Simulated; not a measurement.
# NbAgO3 (Pm-3m): Grüneisen parameters, part 2 of 2

Aim: how the phonons of NbAgO3 (Pm-3m) shift with volume, and the thermal expansion that follows.

DFT PBEsol, scalar-relativistic, plane waves, PAW; PAW set soft_1.

So far, highest frequency on the path or at a solved wavevector (cm⁻¹): step 2 (the dispersion) 924.

### 4. Phonons at the other volume, volume ratio 0.97

The phonons are repeated at this volume on the same k and q meshes.

The input, input.yaml:

```yaml
crystal:
  lattice:
    - [3.9103575043, 0.0, 0.0]
    - [0.0, 3.9103575043, 0.0]
    - [0.0, 0.0, 3.9103575043]
  atoms:
    - { symbol: Nb, position: [0.0, 0.0, 0.0] }
    - { symbol: Ag, position: [0.5, 0.5, 0.5] }
    - { symbol: O, position: [0.5, 0.0, 0.0] }
    - { symbol: O, position: [0.0, 0.5, 0.0] }
    - { symbol: O, position: [0.0, 0.0, 0.5] }
kpoints:
  mp_grid: { grid: [8, 8, 8] }
hamiltonian:
  xc: pbesol
  pseudopotentials: { kind: paw, paw: { folder: soft_1 }, xc_functional: pbe }
scf:
  occupations: { method: fixed }
output:
  eigenvalues: true
phonons:
  method: dfpt
  dielectric: true
  rigid_motions: translations
  qmesh: [4, 4, 4]
  temperatures: { t_max: 1000, t_step: 50 }
  qpath:
    path:
      - [[0.0, 0.0, 0.0], [0.0, 0.5, 0.0], [0.5, 0.5, 0.0], [0.0, 0.0, 0.0], [0.5, 0.5, 0.5], [0.0, 0.5, 0.0]]
      - [[0.5, 0.5, 0.5], [0.5, 0.5, 0.0]]
    npoints: 10
```

Command:

```sh
$ dft run input.yaml --threads 4 --pin off --max-ram 10240MiB --backend cpu --events-out ev --progress --plain --runs-dir out
```

Numbers of over 12 decimals in the logs are rounded to 6 here.

The log of the run:

```text
[...]
Crystal: 5 atoms, lattice volume = 59.793 Å³
Basis set: ecut = 420 eV, 1189 PW (Γ), exchange–correlation on 54×54×54 points (8 copies of the dense FFT grid, shifted against one another)
Bands: 30, of which v1, the nominal top of the filled ones, is band 25 counted from 1 (24 counted from 0)
Symmetry: 48 space group operations
k-points: 170 of 512 (irreducible under 2 space group operations, time reversal used)
[...]
SCF iter   1: F=—  HF=-13702.944056 eV  |F-HF|=—  |Δ(HF+E_count)|=         —  Δρ=8.51e-2  dr2=4.62e0  ethr=3.10e-3  ⟨swp⟩=4.0  Hψ=16403  notcnv=0  defer=272
[...]
SCF iter  11: F=-13701.803614 eV  HF=-13701.803614 eV  |F-HF|=2.00e-11  |Δ(HF+E_count)|=  1.64e-11  Δρ=2.42e-7  dr2=2.61e-11  ethr=1.00e-12  ⟨swp⟩=11.6  Hψ=27282  notcnv=0
SCF 1 converged in 11 iterations: F = -13701.803614 eV  dr2 = 2.61e-11
[...]
DFPT response loops at Γ: preconditioner auto → Resta (q_TF=auto, 2.648 Å⁻¹)  ε∞=6.5 (no band partly filled); β = 1.00, the filter's whole step (`scf.mixing.beta` (0.50) is not read by the response loops at its default; to damp them type it under 1.00, their step now; it binds the ground state too); Broyden in place of MSR1
── the response to a field inside a basis, on 8×8×8 k-points: an SCF that follows is theirs, and a resumed run solves both again ──
Bands: 26, of which v1, the nominal top of the filled ones, is band 25 counted from 1 (24 counted from 0)
k-points: 20 of 512
[...]
Eigensolver: Dense (20 Hₖ)
SCF iter   1: F=—  HF=-13701.789968 eV  |F-HF|=—  |Δ(HF+E_count)|=         —  Δρ=3.85e-4  dr2=1.34e-5  ethr=1.00e-1
[...]
SCF iter   4: F=-13701.789976 eV  HF=-13701.789976 eV  |F-HF|=1.64e-8  |Δ(HF+E_count)|=   1.49e-7  Δρ=8.03e-6  dr2=3.71e-8  ethr=1.25e-9
SCF 1 converged in 4 iterations: F = -13701.789976 eV  dr2 = 3.71e-8
DFPT response loops at Γ: preconditioner auto → none (the input reference at scf.mixing.eps_inf says where Resta's filter doesn't serve); β = 0.50; Broyden in place of MSR1
NSCF: frozen V_eff on 35 k-points
[...]
SCF converged after 11 iterations
Free energy (F): -13701.803614 eV
[...]
Internal energy: -13701.803614 eV  (E = F + TS)
E sigma→0 (E₀):  -13701.803614 eV
Fermi energy:    11.246294 eV
[...]
--- Band table (eV; the first three rows and the last of 170) ---
  k-point 0: bands = [... 21 lower, 9.6687, 10.1174, 10.1174, 10.1174, 12.8853, 12.8853, 12.8853, 12.9452, ... 1 higher]
  k-point 1: bands = [... 21 lower, 10.0055, 10.1369, 10.1625, 10.1625, 12.8572, 13.3207, 13.3207, 13.3566, ... 1 higher]
  k-point 2: bands = [... 21 lower, 9.9010, 10.5986, 10.6171, 10.6171, 12.7879, 14.2494, 14.2494, 14.3017, ... 1 higher]
  k-point 169: bands = [... 21 lower, 9.9309, 10.8545, 10.8545, 10.8545, 14.6161, 16.7082, 16.7082, 16.7082, ... 1 higher]
--- Phonons (Γ-DFPT): 4 representative perturbations + reference, on 170 of 512 k-points (Σ response iterations 12) ---
  k mesh reduced under 2 symmetry operations, with k and −k counted as one. Each operation leaves every solved perturbation unchanged. A smaller set is not considered because the run solves the response to a homogeneous field
  ASR residual: 4.546e-4 → 0.000e0 eV/Å²; symmetrization residual: 9.685e-6 eV/Å²
  ASR residual per site (eV/Å²): 1.61e-4 8.75e-5 4.55e-4 4.55e-4 4.55e-4
[...]
ε∞ (high-frequency dielectric tensor):
        7.786925     0.000000     0.000000
        0.000000     7.786925     0.000000
        0.000000     0.000000     7.786925
  softest optical mode at Γ: -160.23 cm⁻¹; the repairs (sum rule, projections) moved no ω² at Γ by more than (3.19 cm⁻¹)²
  Born effective charges Z* (e; rows j = field, columns β = displacement):
    site 0:
         9.72923    0.00000    0.00000
         0.00000    9.72923    0.00000
        -0.00000    0.00000    9.72923
    site 1:
         1.58015    0.00000    0.00000
        -0.00000    1.58015    0.00000
        -0.00000    0.00000    1.58015
    site 2:
        -7.57749   -0.00000    0.00000
        -0.00000   -1.86594    0.00000
        -0.00000    0.00000   -1.86594
    site 3:
        -1.86594    0.00000    0.00000
         0.00000   -7.57749    0.00000
        -0.00000    0.00000   -1.86594
    site 4:
        -1.86594    0.00000   -0.00000
        -0.00000   -1.86594   -0.00000
         0.00000    0.00000   -7.57749
  Z* charge neutrality: 2.745e-3 e pre-enforcement
  solved inside a basis spanned on kpoints, on 8×8×8 k-points, its susceptibility summed on 12×12×12: ε∞ is read to err by 2.4e-2, Z* by 4.2e-2 e (field_mesh: kpoints solves on kpoints); Z* is corrected for what the basis lacks
  optical modes at Γ without the LO–TO term, one row a degenerate level:
      ω (cm⁻¹)  modes    IR ((D/Å)²/amu)
       -160.23      3           200.2352
         51.47      3             0.0000
         66.98      3             1.3653
        544.82      3           149.0373
  optical modes at Γ + LO–TO along q̂ = [1.0000, 0.0000, 0.0000]:
      ω (cm⁻¹)  modes    IR ((D/Å)²/amu)
       -160.23      2           133.4902
         51.47      3             0.0000
         65.11      1             0.0063
         66.98      2             0.9102
        335.24      1             9.5289
        544.82      2            99.3582
        833.31      1           107.3440
  optical modes at Γ + LO–TO along q̂ = [0.0000, 1.0000, 0.0000]:
      ω (cm⁻¹)  modes    IR ((D/Å)²/amu)
       -160.23      2           133.4902
         51.47      3             0.0000
         65.11      1             0.0063
         66.98      2             0.9102
        335.24      1             9.5289
        544.82      2            99.3582
        833.31      1           107.3440
  optical modes at Γ + LO–TO along q̂ = [0.0000, 0.0000, 1.0000]:
      ω (cm⁻¹)  modes    IR ((D/Å)²/amu)
       -160.23      2           133.4902
         51.47      3             0.0000
         65.11      1             0.0063
         66.98      2             0.9102
        335.24      1             9.5289
        544.82      2            99.3582
        833.31      1           107.3440
--- Phonons (arbitrary-q DFPT): 10 irreducible q on the 4×4×4 mesh ---
[...]
interpolated dispersion: 63 rows × 15 modes
[...]
```

The job ended after 13 min (4 threads of Arm Neoverse V2, shared host; peak memory 2.3 GiB; 49 min of CPU time).

This step gave:

```yaml
sum_rule_residual_before_enforcement: 4.55e-4 eV/Å²
miss_of_the_charge_sum_rule: 0.002745 e
estimated_error_of_the_dielectric_tensor: 0.02372
estimated_error_of_the_born_charges: 0.04190 e
lowest_frequency_on_the_path: -186.3 cm⁻¹
highest_frequency_on_the_path_or_at_a_solved_wavevector: 970.4 cm⁻¹
highest_optical_mode_at_the_zone_centre_no_lo_to_term: 544.8 cm⁻¹
lowest_optical_zone_centre_mode: -160.2 cm⁻¹
mean_high_frequency_dielectric_constant: 7.787
largest_born_charge_third_of_the_trace: 9.729 e
top_of_the_zone_centre_spectrum_with_the_field: 833.3 cm⁻¹
lowest_mode_on_the_q_mesh_acoustic_modes_at_gamma_apart: -186.3 cm⁻¹
```

Frequencies (cm⁻¹) solved at each irreducible wavevector; negative means imaginary. Frequencies by wavevector, by row:

| q in reciprocal lattice units | star | mode 1 | mode 2 | mode 3 | mode 4 | mode 13 | mode 14 | mode 15 |
| --- | --- | --- | --- | --- | --- | --- | --- | --- |
| 0 0 0 | 1 | -160.2 | -160.2 | -160.2 | 0 | 544.8 | 544.8 | 544.8 |
| 0 0 0.25 | 6 | -124.2 | -124.2 | 23.9 | 23.9 | 540.9 | 540.9 | 858.2 |
| 0 0 -0.5 | 3 | -112.3 | -112.3 | 33.9 | 33.9 | 535.2 | 535.2 | 871.8 |
| 0 0.25 0.25 | 12 | -91.8 | -80.6 | 46.2 | 51.3 | 536.1 | 587.5 | 888.9 |
| 0 0.25 -0.5 | 12 | -116.2 | -75.8 | 51 | 51 | 529.3 | 591.1 | 905.9 |
| 0 -0.5 -0.5 | 3 | -186.3 | -74.2 | 50.9 | 50.9 | 521.6 | 598 | 930.6 |
| 0.25 0.25 0.25 | 8 | -100.5 | -58.6 | -58.6 | 50 | 574.9 | 574.9 | 916.1 |
| 0.25 0.25 -0.5 | 12 | -128.5 | -71 | -42.2 | 50.8 | 563.1 | 582.3 | 933.1 |
| 0.25 -0.5 -0.5 | 6 | -183.4 | -88.5 | -88.5 | 54 | 557.3 | 577.4 | 953 |
| -0.5 -0.5 -0.5 | 1 | -180.5 | -180.5 | -180.5 | 57.3 | 555.2 | 555.2 | 970.4 |

The highest optical mode at the zone centre (no LO-TO term) is 544.8 cm⁻¹, +45.8 cm⁻¹ against the base run.

### 5. Relaxing at another volume, volume ratio 1.03

The volume is scaled by 1.03 and held; symmetry leaves nothing to relax, so this is a single point. The modes can then be followed against volume.

input.yaml, the sections that differ from step 4:

```yaml
crystal:
  lattice:
    - [3.989375915, 0.0, 0.0]
    - [0.0, 3.989375915, 0.0]
    - [0.0, 0.0, 3.989375915]
  atoms:
    - { symbol: Nb, position: [0.0, 0.0, 0.0] }
    - { symbol: Ag, position: [0.5, 0.5, 0.5] }
    - { symbol: O, position: [0.5, 0.0, 0.0] }
    - { symbol: O, position: [0.0, 0.5, 0.0] }
    - { symbol: O, position: [0.0, 0.0, 0.5] }
output:
  forces: true
  stress: true
  eigenvalues: true
# kpoints, hamiltonian, scf: as in step 4
# phonons: removed
```

The log of the run:

```text
[...]
Crystal: 5 atoms, lattice volume = 63.491 Å³
Basis set: ecut = 420 eV, 1237 PW (Γ), exchange–correlation on 54×54×54 points (8 copies of the dense FFT grid, shifted against one another)
Bands: 30, of which v1, the nominal top of the filled ones, is band 25 counted from 1 (24 counted from 0)
Symmetry: 48 space group operations
[...]
k-points: 35 of 512
[...]
--- Band table (eV; the first three rows and the last of 35) ---
  k-point 0: bands = [... 21 lower, 8.8132, 9.1152, 9.1152, 9.1152, 11.7494, 11.7494, 11.7494, 11.8350]
  k-point 1: bands = [... 21 lower, 8.9872, 9.1907, 9.2073, 9.2073, 11.7264, 12.1585, 12.1585, 12.2294]
  k-point 2: bands = [... 21 lower, 8.8556, 9.5981, 9.6117, 9.6117, 11.6698, 13.0196, 13.0196, 13.1276]
  k-point 34: bands = [... 21 lower, 8.9286, 9.8939, 9.8939, 9.8939, 13.5437, 15.2578, 15.2578, 15.2578]
[key lines of the parts left out:]
SCF converged after 8 iterations
Free energy (F): -13701.807384 eV
Fermi energy:    10.220884 eV
P = ⅓ Tr σ = -5.7814 GPa (-57.814 kbar)
```

Wall time 1 s (4 threads); peak memory 0.39 GiB; 3.6 s of CPU time.

This step gave:

```
pressure           : -5.781 GPa
gap on the k-mesh  : 1.366 eV
volume per atom    : 12.70 Å³
direct gap on mesh : 1.558 eV
```

The run ends at a pressure of -5.78 GPa.

### 6. Phonons at the other volume, volume ratio 1.03

The phonons are repeated at this volume on the same k and q meshes.

input.yaml: that of step 5 with these lines changed.

```diff
@@ -19,4 +19,13 @@
 output:
-  forces: true
-  stress: true
   eigenvalues: true
+phonons:
+  method: dfpt
+  dielectric: true
+  rigid_motions: translations
+  qmesh: [4, 4, 4]
+  temperatures: { t_max: 1000, t_step: 50 }
+  qpath:
+    path:
+      - [[0.0, 0.0, 0.0], [0.0, 0.5, 0.0], [0.5, 0.5, 0.0], [0.0, 0.0, 0.0], [0.5, 0.5, 0.5], [0.0, 0.5, 0.0]]
+      - [[0.5, 0.5, 0.5], [0.5, 0.5, 0.0]]
+    npoints: 10
```

The log of the run:

```text
[...]
Crystal: 5 atoms, lattice volume = 63.491 Å³
Basis set: ecut = 420 eV, 1237 PW (Γ), exchange–correlation on 54×54×54 points (8 copies of the dense FFT grid, shifted against one another)
Bands: 30, of which v1, the nominal top of the filled ones, is band 25 counted from 1 (24 counted from 0)
Symmetry: 48 space group operations
k-points: 170 of 512 (irreducible under 2 space group operations, time reversal used)
[...]
ω (cm⁻¹)  modes    IR ((D/Å)²/amu)
[...]
optical modes at Γ + LO–TO along q̂ = [0.0000, 0.0000, 1.0000]:
      ω (cm⁻¹)  modes    IR ((D/Å)²/amu)
[...]
135.79      3             0.0000
        351.00      1             8.3764
        460.62      2            55.4258
        739.97      1           111.5021
--- Phonons (arbitrary-q DFPT): 10 irreducible q on the 4×4×4 mesh ---
[...]
interpolated dispersion: 63 rows × 15 modes
[...]
[key lines of the parts left out:]
SCF converged after 11 iterations
Free energy (F): -13701.807384 eV
Fermi energy:    10.220930 eV
```

Run time: 13 min. Hardware: 4 threads; peak memory 2.3 GiB.

Numbers from this step:

```yaml
sum_rule_residual_before_enforcement: 2.97e-4 eV/Å²
miss_of_the_charge_sum_rule: 0.003547 e
estimated_error_of_the_dielectric_tensor: 0.02480
estimated_error_of_the_born_charges: 0.04365 e
lowest_frequency_on_the_path: -210.9 cm⁻¹
highest_frequency_on_the_path_or_at_a_solved_wavevector: 879.6 cm⁻¹
highest_optical_mode_at_the_zone_centre_no_lo_to_term: 460.6 cm⁻¹
lowest_optical_zone_centre_mode: -210.9 cm⁻¹
mean_high_frequency_dielectric_constant: 8.006
largest_born_charge_third_of_the_trace: 9.830 e
top_of_the_zone_centre_spectrum_with_the_field: 740.0 cm⁻¹
lowest_mode_on_the_q_mesh_acoustic_modes_at_gamma_apart: -210.9 cm⁻¹
```

The highest optical mode at the zone centre (no LO-TO term) is 460.6 cm⁻¹, -38.4 cm⁻¹ against the base run.

### 7. Grüneisen parameters

The Grüneisen parameter of a mode is minus the logarithmic change of its frequency with volume, −d ln ω / d ln V; weighted by heat capacity it gives the expansion.

This step gave:

* bulk modulus: 209.6 GPa

The phonon branches at the labelled points (cm⁻¹):

| point | branch 1 | branch 2 | branch 3 | branch 4 | branch 12 | branch 13 | branch 14 | branch 15 |
| --- | --- | --- | --- | --- | --- | --- | --- | --- |
| Γ | -179 | -179 | 0 | 0 | 344 | 499 | 499 | 787 |
| halfway | -139 | -139 | 34 | 34 | 373 | 492 | 492 | 811 |
| X | -122 | -122 | 42 | 42 | 410 | 482 | 482 | 826 |
| halfway | -89 | -77 | 42 | 42 | 399 | 473 | 534 | 860 |
| M | -162 | -86 | 41 | 41 | 383 | 459 | 539 | 884 |
| halfway | -96 | -36 | 35 | 43 | 375 | 484 | 534 | 842 |
| Γ | -179 | -179 | 0 | 0 | 344 | 499 | 499 | 787 |
| halfway | -46 | 34 | 34 | 42 | 373 | 520 | 520 | 869 |
| R | -156 | -156 | -156 | 48 | 370 | 493 | 493 | 924 |
| halfway | -93 | 21 | 40 | 42 | 390 | 506 | 524 | 886 |
| X | -122 | -122 | 42 | 42 | 410 | 482 | 482 | 826 |
| jump to R | -156 | -156 | -156 | 48 | 370 | 493 | 493 | 924 |
| halfway | -159 | -36 | -36 | 45 | 377 | 497 | 517 | 906 |
| M | -162 | -86 | 41 | 41 | 383 | 459 | 539 | 884 |

The same for volume x 0.97:

| point | branch 1 | branch 2 | branch 3 | branch 4 | branch 12 | branch 13 | branch 14 | branch 15 |
| --- | --- | --- | --- | --- | --- | --- | --- | --- |
| Γ | -160 | -160 | 0 | 0 | 335 | 545 | 545 | 833 |
| X | -112 | -112 | 34 | 34 | 411 | 535 | 535 | 872 |
| M | -186 | -74 | 51 | 51 | 385 | 522 | 598 | 931 |
| Γ | -160 | -160 | 0 | 0 | 335 | 545 | 545 | 833 |
| R | -180 | -180 | -180 | 57 | 371 | 555 | 555 | 970 |
| X | -112 | -112 | 34 | 34 | 411 | 535 | 535 | 872 |
| R | -180 | -180 | -180 | 57 | 371 | 555 | 555 | 970 |
| M | -186 | -74 | 51 | 51 | 385 | 522 | 598 | 931 |

The same for volume x 1.03:

| point | branch 1 | branch 2 | branch 3 | branch 4 | branch 12 | branch 13 | branch 14 | branch 15 |
| --- | --- | --- | --- | --- | --- | --- | --- | --- |
| Γ | -211 | -211 | 0 | 0 | 351 | 461 | 461 | 740 |
| X | -152 | -152 | 32 | 32 | 409 | 436 | 436 | 782 |
| M | -138 | -108 | 29 | 29 | 381 | 399 | 480 | 840 |
| Γ | -211 | -211 | 0 | 0 | 351 | 461 | 461 | 740 |
| R | -131 | -131 | -131 | 39 | 369 | 429 | 429 | 880 |
| X | -152 | -152 | 32 | 32 | 409 | 436 | 436 | 782 |
| R | -131 | -131 | -131 | 39 | 369 | 429 | 429 | 880 |
| M | -138 | -108 | 29 | 29 | 381 | 399 | 480 | 840 |

### 8. Summary of results

* bulk modulus: 210 GPa
* gap deformation potential: -1.23 eV

**Reading.** No expansion is given, because modes are imaginary at one volume or more. Without the field, the highest optical mode at Γ goes from 545 to 461 cm⁻¹ as the cell grows, a Grüneisen parameter of 2.80. Branches are matched by rank, so values near crossings are rough. The PAW files were made for PBE and serve the other functionals too.

[Logs are printed without paths, hosts, clocks, repeated set-up lines and the standing remarks that a program may print on its own settings, such as how far it seeks lower states.]

[Hosts, paths, dates, database ids (printed as entryN), source tags and the programs' standing remarks are cut or masked in the printed files.]
